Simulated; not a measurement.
# Polarisability and absorbance of two-dimensional C, part 2 of 2

Wanted: the polarisability per area and the absorbance of a C sheet.

DFT, PBE, plane-wave PAW, default files, scalar-relativistic, independent-particle optical response without local fields.

So far. Step 3 (Ground state and bands): There are states at the Fermi level within the smearing, so the occupations stay smeared and the carriers get a Drude term.

## (4) Spectrum

The spectrum is a sum over vertical transitions between filled and empty bands at the fixed density, so many empty bands are needed.

This step: DFT, PBE, plane-wave PAW, default files, scalar-relativistic, independent-particle optical response without local fields.

input.yaml

```yaml
crystal:
  lattice:
    - [2.4666357225, 0.0, 0.0]
    - [1.2333178612, 2.1361691975, 0.0]
    - [0.0, 0.0, 15.0]
  atoms:
    - { symbol: C, position: [0.0, 0.0, 0.5000001005] }
    - { symbol: C, position: [0.6666666667, 0.6666666667, 0.4999998995] }
kpoints:
  mp_grid: { grid: [16, 16, 1] }
scf:
  occupations: { method: fermi_dirac, width: 0.1 }
hamiltonian:
  xc: pbe
  pseudopotentials: { kind: paw }
output:
  optics:
    e_range: [0, 10]
    de: 0.05
    sigma: 0.05
    drude_damping: 0.03
    nscf_kmesh: { grid: [30, 30, 1] }
    bands: { spectra_wanted_up_to: 10 }
```

Command:

```sh
dft run input.yaml --threads 4 --pin off --max-ram 8192MiB --backend cpu --events-out ev --progress --plain --runs-dir out
```

Numbers of over 12 decimals in the logs are rounded to 6 here.

Output:

```text
[...]
Crystal: 2 atoms, lattice volume = 79.037 Å³
Basis set: ecut = 420 eV, 1485 PW (Γ)
Bands: 8, of which v1, the nominal top of the filled ones, is band 4 counted from 1 (3 counted from 0)
Symmetry: 24 space group operations
[...]
k-points: 30 of 256
[...]
SCF iter   1: F=—  HF=-501.886432 eV  |F-HF|=—  |Δ(HF+E_count)|=         —  Δρ=2.01e-3  dr2=2.80e-3  ethr=1.77e-3  ⟨swp⟩=5.6  Hψ=1818  notcnv=0
[...]
SCF iter   7: F=-501.886421 eV  HF=-501.886421 eV  |F-HF|=5.40e-12  |Δ(HF+E_count)|=  8.81e-11  Δρ=7.98e-8  dr2=2.15e-12  ethr=1.00e-12  ⟨swp⟩=6.3  Hψ=1182  notcnv=0
SCF 1 converged in 7 iterations: F = -501.886421 eV  dr2 = 2.15e-12
[...]
WARN: output.optics: on 4 of the rows wanted, those up to 10.000 eV, the energy-loss function is not bounded in the bands left out, and is left empty along some axis. In full: what the bands over the 17 summed would add to eps1, eps2 and the energy-loss function is held between a lower and an upper bound (9 Lanczos steps). eps1, eps2 and their loss function (loss_summed_bands) are given on every row as the summed ban [...]
SCF converged after 7 iterations
Free energy (F): -501.886421 eV
[...]
Internal energy: -501.886274 eV  (E = F + TS)
E sigma→0 (E₀):  -501.886348 eV
Entropy (-TS):   -0.000147 eV (-0.074 meV/atom)
Fermi energy:    -1.735433 eV
[...]
--- Band table (eV; the first three rows and the last of 30) ---
[...]
```

It took 8.8 s on 4 threads of Arm Neoverse V1, shared host; peak memory 0.88 GiB; 33 s of CPU time.

Read-outs, printed or worked out from the files:

```
strongest absorbance peak                           : 4.042 eV
peak absorbance                                     : 13.88 %
bands summed                                        : 17
spectra valid up to                                 : 15.88 eV
program's estimate of the k-sum error in Im epsilon : 0.16 %
electrons in the f-sum                              : 6.216
```

Table of absorbance of the free sheet, E ∥ x or y by photon energy; read off at these points:

| photon energy (eV) | absorbance of the free sheet, E ∥ x or y (%) |
| --- | --- |
| 0.500 | 1.97 |
| 0.750 | 2.23 |
| 1.000 | 2.35 |
| 1.250 | 2.45 |
| 1.500 | 2.56 |
| 1.750 | 2.69 |
| 2.000 | 2.85 |
| 2.250 | 3.06 |
| 2.500 | 3.32 |
| 2.750 | 3.65 |
| 3.000 | 4.09 |
| 3.250 | 4.69 |
| 3.500 | 5.59 |
| 3.750 | 7.14 |
| 4.000 | 12.7 |
| 4.050 | 13.8 |
| 4.250 | 7.49 |
| 4.500 | 5.16 |
| 4.750 | 3.90 |
| 5.000 | 3.08 |
| 5.250 | 2.49 |
| 5.500 | 2.06 |
| 5.750 | 1.72 |
| 6.000 | 1.45 |
| 6.250 | 1.23 |
| 6.500 | 1.06 |
| 6.750 | 0.911 |
| 7.000 | 0.790 |
| 7.250 | 0.689 |
| 7.500 | 0.602 |
| 7.750 | 0.529 |
| 8.000 | 0.466 |
| 8.250 | 0.412 |
| 8.500 | 0.366 |
| 8.750 | 0.325 |
| 9.000 | 0.290 |
| 9.250 | 0.259 |
| 9.500 | 0.232 |
| 9.750 | 0.209 |
| 10.000 | 0.190 |

The Im polarisability per area, E ∥ x or y has structure finer than the step of the table below, so its rows give means over 0.25 eV, whole bins alone (the curve runs from 0.3 to 10 eV). Peaks (eV: height): 4.050: 6.27.

Im polarisability per area, E ∥ x or y against photon energy; means over each step:

photon energy (eV), Im polarisability per area, E ∥ x or y (Å) and a bar:
```
     0.50       6.35 ##############################
     0.75       4.80 #######################
     1.00       3.80 ##################
     1.25       3.17 ###############
     1.50       2.76 #############
     1.75       2.48 ############
     2.00       2.31 ###########
     2.25       2.20 ##########
     2.50       2.16 ##########
     2.75       2.17 ##########
     3.00       2.24 ##########
     3.25       2.39 ###########
     3.50       2.67 #############
     3.75       3.28 ###############
     4.00       5.06 ########################
     4.25       3.14 ###############
     4.50       1.92 #########
     4.75       1.35 ######
     5.00       1.00 #####
     5.25       0.77 ###
     5.50       0.60 ###
     5.75       0.48 ##
     6.00       0.39 ##
     6.25       0.31 #
     6.50       0.26 #
     6.75       0.21 #
     7.00       0.18 #
     7.25       0.15 #
     7.50       0.13 
     7.75       0.11 
     8.00       0.09 
     8.25       0.08 
     8.50       0.07 
     8.75       0.06 
     9.00       0.05 
     9.25       0.04 
     9.50       0.04 
     9.75       0.03
```

Table of Re polarisability per area, E ∥ x or y by photon energy:

| photon energy (eV) | Re polarisability per area, E ∥ x or y (Å) |
| --- | --- |
| 0.5 | 1.46 |
| 1.0 | 1.27 |
| 1.5 | 1.21 |
| 2.0 | 1.22 |
| 2.5 | 1.26 |
| 3.0 | 1.32 |
| 3.5 | 1.39 |
| 4.0 | 1.000 |
| 4.5 | -1.79 |
| 5.0 | -1.25 |
| 5.5 | -0.860 |
| 6.0 | -0.576 |
| 6.5 | -0.357 |
| 7.0 | -0.182 |
| 7.5 | -0.0344 |
| 8.0 | 0.0953 |
| 8.5 | 0.216 |
| 9.0 | 0.335 |
| 9.5 | 0.463 |
| 10.0 | 0.615 |

## (5) Summary of results

```json
{"gap on the path": "0 eV", "strongest absorbance peak": "4.04 eV", "peak absorbance": "13.9 %"}
```

At this level (PBE, independent particles) the C sheet is metallic or nearly so and absorbs 3.1 % of green light at normal incidence. In the base run the highest peak of the absorbance, the carriers’ rise at the lowest energies apart, is 13.9 % of normally incident light, at 4.04 eV (E ∥ x, up to 10 eV). The carriers' damping of 0.03 eV is typed, not computed; it shapes the response at the lowest energies. In the base run the cell is 15.0 Å high, and the in-plane polarisability is (ε − 1) times that height over 4π; a run in another cell uses its own height. The bands touch at points that the ground state's mesh misses, so this is a semimetal, and its carriers come from the smearing. The Fermi-Dirac width of 0.1 eV acts as an electron temperature of 1200 K in the carriers' term.

[Logs are printed without paths, hosts, clocks, repeated set-up lines and the standing remarks that a program may print on its own settings, such as how far it seeks lower states.]

[Hosts, paths, dates, database ids (printed as entryN), source tags and the programs' standing remarks are cut or masked in the printed files.]
